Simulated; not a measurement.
# SiC with a Si vacancy: unfolded bands, part 2 of 2

How much of the parent's band structure survives the defect in SiC with a Si vacancy?

DFT, LDA, plane-wave PAW, default files, scalar-relativistic.

So far, gap on the path (eV): step 2 (the host crystal) 1.32.

### Step 4. Effective bands

The supercell folds the bands of 8 small cells together. Projecting each state on the small cell's wave vectors undoes that and gives the initial-state part of what angle-resolved photoemission maps, without matrix elements.

Input file input.yaml:

```yaml
crystal:
  lattice:
    - [0.0, -4.358, -4.358]
    - [4.358, 4.358, 0.0]
    - [4.358, 0.0, 4.358]
  atoms:
    - { symbol: Si, position: [0.5032849032, 0.0032849032, -0.0032849032] }
    - { symbol: Si, position: [0.5, 0.5, 0.0] }
    - { symbol: Si, position: [0.5032849032, 0.0032849032, 0.5032849032] }
    - { symbol: Si, position: [0.5032849032, 0.4967150968, 0.5032849032] }
    - { symbol: Si, position: [-0.0032849032, 0.0032849032, -0.0032849032] }
    - { symbol: Si, position: [-0.0032849032, 0.4967150968, -0.0032849032] }
    - { symbol: Si, position: [-0.0032849032, 0.4967150968, 0.5032849032] }
    - { symbol: C, position: [0.1368538365, 0.4105615095, 0.3631461635] }
    - { symbol: C, position: [0.1368538365, 0.8631461635, 0.3631461635] }
    - { symbol: C, position: [0.1254566443, 0.3751522148, 0.8751522148] }
    - { symbol: C, position: [0.1368538365, 0.8631461635, 0.9105615095] }
    - { symbol: C, position: [0.6248477852, 0.3751522148, 0.3745433557] }
    - { symbol: C, position: [0.5894384905, 0.8631461635, 0.3631461635] }
    - { symbol: C, position: [0.6248477852, 0.3751522148, 0.8751522148] }
    - { symbol: C, position: [0.6248477852, 0.8745433557, 0.8751522148] }
kpoints:
  mp_grid: { grid: [6, 6, 6] }
scf:
  occupations: { method: fermi_dirac, width: 0.05 }
  n_extra_bands: 17
hamiltonian:
  xc: lda
  pseudopotentials: { kind: paw }
output:
  forces: true
  stress: true
  dos:
    projected: true
    de: 0.05
    e_range: [-30, 12]
    method: { smearing: { sigma: 0.1, scheme: gaussian } }
  eigenstates:
    kpoints:
      - [0.0, 0.0, 0.0]
      - [0.1, 0.0, -0.1]
      - [0.2, 0.0, -0.2]
      - [0.3, 0.0, -0.3]
      - [0.4, 0.0, -0.4]
      - [0.5, 0.0, -0.5]
      # [... 31 more points ...]
      - [0.0, 0.25, 0.25]
      - [0.0, 0.125, 0.125]
    e_range: [-9.0, 4.0]
    unfold: { supercell_matrix: [[-2, 0, 0], [0, 0, 2], [0, 2, 0]] }
```

Run with:

```bash
> dft run input.yaml --threads 4 --pin off --max-ram 10240MiB --backend cpu --events-out ev --progress --plain --runs-dir out
```

It took 13 s on 4 threads of Arm Neoverse V1, shared host; peak memory 0.61 GiB; 48 s of CPU time.

Numbers from this step:

```yaml
pressure: -2.570 GPa
zero_of_energy: Fermi level
share_of_occupied_states_in_no_projected_shell: 0.0097 of the occupied states in the window
dos_at_the_fermi_level: 2.064 states/eV/cell
```

A(k,E), total over k along the path and E. Zero: Fermi level.

Ten even steps from '_' (0.01 eV⁻¹) to '@' (1.95 eV⁻¹), each cell a mean:
```
________..--..__--..____________________________________....
..________::====::______________....____________________..==
::..________::::______________..::::::......______________::
++==--::..........______..::::--++++==--::::......________..
..::..______________________..::......______________________
____..______________________....______..____________________
::......__________________........::........________________
@@**....________________....::==##@@##++++==--::____________
::****::________________..::::--==::--::::==**++..__________
__::++##::____________..--::::==::__::::--::::==--__________
____--++##--..____::----::..::--____........__..--..________
____....--%%**====----..____--..______..__..__..::::____..==
____..::::==##%%==::..____::::..______::______..::::..__==%%
______::....::----..____..::::__________________::::::..**--
______....______--______..::::__________..______..::--====__
________::______..::____..::..__________..________--==**____
________..________::--..::::______________________..==::____
________....______..::==--::____________::__________..______
__________..________..--::______________..__________..______
__________::______..::--::________________::______..::..____
____________..__..::::::__________________::____..------..__
____________::--::....____________________..--::--..__..----
```
Columns: k along the path (Å⁻¹) from 0 to 6.47 (not evenly spaced); rows upwards: E (eV) from -8.7 to 2.11.

Peaks of A(k,E) at the labelled points: for each region the eleven nearest the zero at most, each over 6 % of that point's highest, less those above the energy where the solved bands run out; weight and spread sum the levels within three half widths or 0.3 eV, so near peaks share levels. Peaks of the spectral function:

| point | weight on | E (eV) | A (1/eV) | weight near the peak | rms spread of levels (eV) |
| --- | --- | --- | --- | --- | --- |
| Γ | total | -1.52 | 2.775 | 1.733 | 0.01 |
| Γ | total | 0.54 | 1.468 | 0.88 | 0 |
| Γ | total | 1.22 | 0.666 | 0.34 | 0 |
| X | total | -4.02 | 2.004 | 1.959 | 0.209 |
| X | total | -3.76 | 1.766 | 1.78 | 0.162 |
| X | total | 0.56 | 0.516 | 0.256 | 0 |
| X | total | 1.24 | 1.309 | 0.798 | 0 |
| U | total | -8.46 | 0.552 | 0.306 | 0.011 |
| U | total | -7.7 | 0.818 | 0.469 | 0 |
| U | total | -6.86 | 0.419 | 0.172 | 0.016 |
| U | total | -6.2 | 1.203 | 0.725 | 0 |
| U | total | -4.12 | 0.377 | 0.237 | 0.146 |
| U | total | -3.3 | 1.188 | 0.795 | 0.101 |
| U | total | -1.68 | 0.091 | 0.034 | 0 |
| U | total | -0.56 | 0.133 | 0.066 | 0 |
| U | total | 0.16 | 0.132 | 0.131 | 0.199 |
| U | total | 0.54 | 0.166 | 0.131 | 0.199 |
| K | total | -8.46 | 0.552 | 0.306 | 0.011 |
| K | total | -7.7 | 0.818 | 0.469 | 0 |
| K | total | -6.86 | 0.419 | 0.172 | 0.016 |
| K | total | -6.2 | 1.203 | 0.725 | 0 |
| K | total | -4.12 | 0.377 | 0.237 | 0.146 |
| K | total | -3.3 | 1.188 | 0.795 | 0.101 |
| K | total | -1.68 | 0.091 | 0.034 | 0 |
| K | total | -0.56 | 0.133 | 0.066 | 0 |
| K | total | 0.16 | 0.132 | 0.131 | 0.199 |
| K | total | 0.54 | 0.166 | 0.131 | 0.199 |
| L | total | -4.38 | 0.205 | 0.113 | 0.101 |
| L | total | -3.72 | 0.27 | 0.146 | 0.084 |
| L | total | -1.98 | 1.456 | 1.508 | 0.273 |
| L | total | 0.54 | 0.563 | 0.338 | 0 |
| L | total | 1.22 | 0.16 | 0.067 | 0 |
| W | total | -8.06 | 0.843 | 0.495 | 0 |
| W | total | -7.46 | 0.46 | 0.212 | 0 |
| W | total | -6.64 | 0.418 | 0.181 | 0 |
| W | total | -5.6 | 2.048 | 1.413 | 0.11 |
| W | total | -4.52 | 0.478 | 0.311 | 0.16 |
| W | total | -2.56 | 0.179 | 0.124 | 0.154 |
| W | total | -1.4 | 0.176 | 0.107 | 0.122 |
| W | total | 0.32 | 0.17 | 0.102 | 0 |

The DOS has structure finer than the step of the table below, so its rows give means over 1 eV, whole bins alone (the curve runs from -17.7 to 5.97 eV). Peaks (eV: height): total -3.7: 10.4, -3.0: 11.1, -2.5: 9.33, 0.5: 9.18; C 2p -3.7: 6.84, -3.0: 7.91, -2.5: 6.96, 0.5: 8.65; Si 3p -10.9: 2.98, -3.7: 2.98, 4.3: 3.11, 4.6: 3.10; C 2s -13.7: 1.26, -12.3: 3.02, -11.5: 3.29, -10.9: 4.90; Si 3s -12.3: 1.14, -8.2: 1.78, -7.8: 1.94, 5.5: 1.14.

DOS against E, zero at the Fermi level; means over each step; values in states/eV/cell:

| E (eV) | total | C 2p | Si 3p | C 2s | Si 3s |
| --- | --- | --- | --- | --- | --- |
| -17 | 0 | 0 | 0 | 0 | 0 |
| -16 | 0.444 | 0.0180 | 0.0466 | 0.174 | 0.202 |
| -15 | 1.68 | 0.126 | 0.347 | 0.611 | 0.585 |
| -14 | 2.48 | 0.228 | 0.649 | 0.916 | 0.667 |
| -13 | 3.29 | 0.287 | 0.870 | 1.37 | 0.739 |
| -12 | 3.58 | 0.275 | 0.978 | 1.68 | 0.623 |
| -11 | 4.53 | 0.211 | 1.47 | 2.49 | 0.330 |
| -10 | 0.00514 | 9.0e-4 | 0.00147 | 0.00222 | 5.3e-4 |
| -9 | 1.02 | 0.507 | 0.230 | 0.0465 | 0.226 |
| -8 | 5.64 | 2.75 | 1.02 | 0.478 | 1.36 |
| -7 | 3.44 | 1.67 | 0.780 | 0.480 | 0.482 |
| -6 | 4.04 | 2.20 | 1.14 | 0.334 | 0.335 |
| -5 | 5.23 | 3.06 | 1.56 | 0.255 | 0.308 |
| -4 | 8.23 | 5.31 | 2.32 | 0.295 | 0.223 |
| -3 | 8.75 | 6.21 | 1.94 | 0.329 | 0.135 |
| -2 | 5.56 | 4.36 | 0.955 | 0.0876 | 0.0432 |
| -1 | 1.60 | 1.45 | 0.0417 | 0.0432 | 0.00338 |
| 0 | 3.42 | 3.17 | 0.0779 | 0.0480 | 0.00601 |
| 1 | 1.18 | 1.02 | 0.0746 | 0.0327 | 0.00365 |
| 2 | 1.18 | 0.110 | 0.563 | 0.272 | 0.0405 |
| 3 | 2.77 | 0.409 | 1.24 | 0.452 | 0.150 |
| 4 | 4.53 | 0.918 | 1.81 | 0.408 | 0.410 |
| 5 | 5.55 | 1.02 | 2.06 | 0.554 | 0.769 |

Sums over each group's atoms; a table of it gives point samples, which can step over narrow peaks. The DOS of the group by E, zero at the Fermi level; 7 of 8 lines; values in states/eV:

```csv
E (eV),C8: C 2p,C10: C 2p,Si1: Si 3p,C8: C 2s,Si1: Si 3s,C10: C 2s,Si2: Si 3p
-17,0,0,0,0,0,0,0
-16,0.00471,0.00213,0.0124,0.0433,0.112,0.0667,0.00211
-15,0.0753,0.0609,0.331,0.254,0.522,0.409,0.0441
-14,0.109,0.104,0.504,0.323,0.532,0.520,0.0984
-13,0.176,0.193,0.838,0.557,0.825,1.09,0.243
-12,0.0473,0.0409,0.295,0.209,0.179,0.369,0.0542
-11,0.129,0.125,2.03,2.45,0.316,1.22,0.167
-10,0,0,0,0,0,0,0
-9,0.0794,0.335,0.162,0.0191,0.0948,0.0163,0.0174
-8,1.16,1.92,0.861,0.302,1.42,0.182,0.177
-7,0.933,1.04,0.763,0.315,0.543,0.297,0.0735
-6,1.03,1.77,1.32,0.168,0.326,0.197,0.252
-5,1.01,1.59,1.18,0.0885,0.226,0.123,0.183
-4,2.37,2.73,1.90,0.173,0.193,0.122,0.332
-3,4.00,3.08,1.87,0.391,0.134,0.0749,0.212
-2,2.20,2.92,0.929,0.0554,0.0549,0.0308,0.173
-1,1.91,0.168,0.0483,0.0310,0.00278,0.0272,6.8e-4
0,2.01,0.0732,0.0648,0.0182,0.00314,0.0288,5.7e-4
1,0.00267,6.5e-4,0.00827,0.00171,3.6e-4,0.00434,0.00212
2,0.0583,0.0689,0.523,0.106,0.0408,0.205,0.121
3,0.170,0.219,1.05,0.165,0.150,0.328,0.302
4,0.308,0.437,1.45,0.190,0.281,0.210,0.237
5,0.392,0.643,1.98,0.315,0.623,0.292,0.178
```

This run's widths, added to any smearing of the DOS itself: Gaussian 0.3 eV, Lorentzian 0.2 eV plus 0.05 an eV of depth. The intensity by binding energy, zero at the Fermi level; values in % of the maximum within 13 eV:

```csv
binding energy (eV),21.2 eV,60 eV,100 eV,1486.7 eV,5414.7 eV
-1,1.71,1.80,1.86,1.15,0.962
0,11.1,10.2,9.37,2.93,2.01
1,31.7,28.8,25.9,6.66,4.06
2,73.4,69.4,65.8,21.8,13.0
3,99.8,99.7,99.5,44.2,29.2
4,81.7,85.1,88.2,47.8,34.7
5,50.5,55.5,60.1,43.1,36.6
6,40.3,47.0,53.0,46.4,42.5
7,32.6,41.5,49.1,57.4,58.6
8,40.0,50.6,59.7,87.3,99.4
9,12.7,17.6,21.5,30.3,32.9
10,3.98,11.5,17.2,23.5,21.2
11,7.67,43.1,69.7,95.0,79.5
12,-,35.1,56.3,86.8,80.8
13,-,33.1,52.9,88.2,86.5
14,-,23.1,36.7,65.6,67.1
15,-,16.1,25.8,50.4,53.7
16,-,6.88,11.0,22.4,24.3
17,-,2.39,3.73,6.91,7.27
```

Maxima picked by a test of local sharpness, so broad peaks and shoulders can be missing; peaks within 0.45 eV of a curve's cut are left out. Valence peaks, by row:

```csv
photon energy (eV),binding energy (eV),height (% of the maximum within 13 eV),main shell,its share (%)
21.2,7.9,40.48,C 2p,92.26
21.2,5.2,51.55,C 2p,94.97
21.2,3,100,C 2p,97.04
21.2,0.9,33.8,C 2p,98.95
60,12.45,37.8,C 2s,64.37
60,11.15,44.33,C 2s,70.56
60,7.9,51.33,C 2p,62.11
60,5.2,57.29,C 2p,72.8
60,3.7,90.1,C 2p,80.07
60,3.05,100,C 2p,82.55
60,0.9,30.5,C 2p,93.42
100,12.45,60.6,C 2s,66.39
100,11.15,71.58,C 2s,72.25
100,7.9,60.64,C 2p,44.05
100,5.2,62.45,C 2p,55.96
100,3.75,92.5,C 2p,65.14
100,3.05,100,C 2p,69.18
100,0.9,27.34,C 2p,87.33
1487,12.55,97.47,C 2s,51.46
1487,11.25,100,C 2s,64.12
1487,7.95,88.07,Si 3s,69.97
1487,6.1,46.75,Si 3s,45.32
1487,5.3,47.08,Si 3s,41.31
1487,3.9,47.92,Si 3p,41.83
1487,3.15,45.11,Si 3p,41.3
1487,0.9,6.771,C 2s,34.54
5415,12.6,93.63,Si 3s,56.42
5415,11.4,87.53,C 2s,52.45
5415,7.95,100,Si 3s,84.32
5415,5.3,40.94,Si 3s,65
5415,4.4,36.24,Si 3s,57.65
5415,3.15,30.12,Si 3s,43.03
```

Shapes are the site's partial DOS without matrix elements, which overweights lines from ligand s bands. Intensity against emission energy less the core level's binding energy, zero at the Fermi level; read off at these points; values in % of the unpolarised maximum:

```csv
emission energy less the core level's binding energy (eV),Si K-beta,"Si L2,3",C K
-17.50,2.54,3.00,0.299
-17.00,3.35,4.63,0.376
-16.50,4.79,8.64,0.520
-16.00,7.56,19.2,0.845
-15.50,12.1,34.1,1.46
-15.00,17.7,43.4,2.19
-14.50,23.2,47.4,2.87
-14.00,28.4,49.8,3.46
-13.50,33.5,50.9,3.91
-13.00,39.9,58.7,4.64
-12.72,43.0,61.3,4.88
-12.50,44.4,59.4,4.83
-12.00,45.0,46.7,4.46
-11.50,50.2,43.7,4.84
-11.22,52.5,37.3,4.59
-11.00,50.8,29.7,4.08
-10.50,34.0,14.1,2.79
-10.00,19.5,8.80,2.75
-9.50,16.5,11.5,4.71
-9.00,22.1,27.3,11.7
-8.50,33.8,65.8,26.2
-8.00,42.4,99.6,38.1
-7.50,43.1,72.3,33.7
-7.00,43.7,47.2,30.0
-6.50,48.6,33.4,30.3
-6.00,58.8,31.1,38.0
-5.50,67.8,29.3,44.5
-5.00,74.8,26.2,49.1
-4.50,86.3,23.5,63.2
-4.00,98.5,20.2,81.4
-3.82,99.9,18.5,85.4
-3.50,98.0,15.6,88.9
-3.00,88.4,13.0,99.8
-2.50,70.5,7.77,89.4
-2.00,49.7,5.36,73.7
-1.50,26.0,1.60,36.7
-1.00,11.9,1.11,30.4
-0.50,7.10,0.920,21.8
0.00,4.76,0.671,10.1
0.50,3.30,0.467,2.01
1.00,2.53,0.407,1.10
```

Shapes are the site's partial DOS without matrix elements, which overweights lines from ligand s bands. Emission peaks, by row:

```
     line  energy (eV)  height (%)
Si K-beta        -11.2        52.5
Si K-beta        -7.75       43.37
Si K-beta         -3.8         100
  Si L2,3        -12.7        61.3
  Si L2,3           -8         100
  Si L2,3        -5.35        29.6
      C K        -7.95       38.43
      C K           -3         100
      C K        -0.85       32.07
```

The broadened DOS, unweighted empty DOS by E, zero at the Fermi level; read off at these points:

```csv
E (eV),"broadened DOS, unweighted empty DOS (states/eV/cell)"
-0.93,2.0e-5
-0.72,9.6e-4
-0.53,0.0206
-0.23,0.521
-0.03,1.99
0.17,4.38
0.38,5.87
0.57,4.66
0.78,2.06
1.07,0.265
1.27,0.291
1.48,0.533
1.68,0.723
1.88,1.01
2.08,1.42
2.38,1.66
2.58,1.99
2.77,2.44
2.98,2.86
3.17,3.10
3.38,2.86
3.67,2.77
3.88,3.52
4.08,4.79
4.28,6.28
4.47,7.12
4.58,7.15
4.67,6.96
4.97,5.57
5.17,4.53
5.38,4.25
```

Recipe: projected DOS times atomic cross section and asymmetry factor (unpolarised light, 54.7° from the beam), occupied states only, Fermi edge at 77 K, a Lorentzian width of 0.2 eV growing by 0.05 eV per eV of binding energy, and a resolution of 0.3 eV. Curves are cut 10 eV under the photon energy, above any shell that the free atom's threshold puts out of reach, or at the lower edge of the window: 11.2 eV at 21.2 eV, 17.8 eV at 60 eV, 17.8 eV at 100 eV, 17.8 eV at 1486.7 eV and 17.8 eV at 5414.7 eV. Matrix elements of the solid and inelastic losses aren't modelled, nor non-dipole terms, which matter above 3 keV.

Share of each shell in the spectrum's area (%), by photon energy:

| shell | 21.2 eV | 60 eV | 100 eV | 1486.7 eV | 5414.7 eV |
| --- | --- | --- | --- | --- | --- |
| Si 3s | 0.5 | 5.7 | 8.6 | 42.3 | 61.7 |
| Si 3p | 2.0 | 12.0 | 18.3 | 16.0 | 7.1 |
| C 2s | 3.0 | 22.7 | 31.4 | 38.1 | 30.4 |
| C 2p | 94.5 | 59.6 | 41.8 | 3.6 | 0.8 |

States with weight above 0.08 nearest the zero at Γ of the zone, within the window kept, -8.9 to 2.2 eV (levels that the program groups as degenerate share a row):

```csv
E (eV),"weight, total"
-1.52,1.73
0.55,0.88
1.24,0.34
```

States with weight above 0.08 nearest the zero at X of the zone, within the window kept, -8.9 to 2.2 eV (levels that the program groups as degenerate share a row):

```csv
E (eV),"weight, total"
-8.87,0.09
-8.69,0.66
-4.39,0.18
-4.04,0.99
-3.72,0.79
0.55,0.26
1.24,0.80
```

States with weight above 0.08 nearest the zero at U of the zone, within the window kept, -8.9 to 2.2 eV (levels that the program groups as degenerate share a row):

```
E (eV)  weight, total
 -8.46           0.30
 -7.70           0.47
 -6.88           0.15
 -6.20           0.72
 -4.10           0.10
 -3.31           0.69
```

States with weight above 0.08 nearest the zero at K of the zone, within the window kept, -8.9 to 2.2 eV (levels that the program groups as degenerate share a row):

| E (eV) | weight, total |
| --- | --- |
| -8.46 | 0.30 |
| -7.70 | 0.47 |
| -6.88 | 0.15 |
| -6.20 | 0.72 |
| -4.10 | 0.10 |
| -3.31 | 0.69 |

The largest force component on a free atom is 0.002 eV/Å, so the atoms are at rest for these settings too. At the Fermi level the DOS is 2.06 states/eV a cell, and on the broadened curves C 2p holds 91 % of the total there.

### Step 5. Outcome

```json
{
 "least gap of the main run, on its meshes and path": "under 0.05 eV or none",
 "weight of the stored levels near the edges (6 eV each way at most) held by levels of under half a state": "48 %, in 9.6 levels a point",
 "strongest listed peak within 13 eV of the zero, at 1486.7 eV": "11.2 eV binding, mostly C 2s",
 "strongest listed peak within 13 eV of the zero, at 21.2 eV": "3.0 eV binding, mostly C 2p"
}
```

In SiC with a Si vacancy, 27 % of the unfolded weight of the stored levels near the edges (6 eV each way at most) lies in levels of weight 0.8 or more, which follow one band of the small cell, and 48 % in levels under 0.5; close or degenerate levels can share a band's weight without a visible splitting, and the cell has no clear gap on its mesh. At 21.2 eV the valence spectrum has its highest listed peaks within 10.8 eV at 0.9 eV (C 2p), 3.0 eV (C 2p), 5.2 eV (C 2p) and 7.9 eV (C 2p). At 1486.7 eV the valence spectrum has its highest listed peaks within 13 eV at 3.9 eV (mixed, Si 3p leading), 5.3 eV (mixed, Si 3s leading), 8.0 eV (Si 3s), 11.2 eV (C 2s) and 12.6 eV (C 2s). The shell named is the one with most of the intensity, cross sections included, not always the one with most states there. In the main run, from 1486.7 eV towards hard X-rays the Si 3s share grows by 19 points, as its cross section falls more slowly with photon energy than those of the shells it gains on. Point labels of the unfolded spectra are those of the small cell's ideal zone; band tables of other cells use their own zones, and a strained cell shifts the points a little. One cell of 15 atoms and one direction of each star were sampled; over many such cells the split levels would merge into broadened bands.

[Logs are printed without paths, hosts, clocks, repeated set-up lines and the standing remarks that a program may print on its own settings, such as how far it seeks lower states.]

[Hosts, paths, dates, database ids (printed as entryN), source tags and the programs' standing remarks are cut or masked in the printed files.]

[Maps of the electrostatic potential energy from the program leave out the sawtooth potential of an applied field or a dipole correction, so their vacuum need not be flat; work functions include it.]
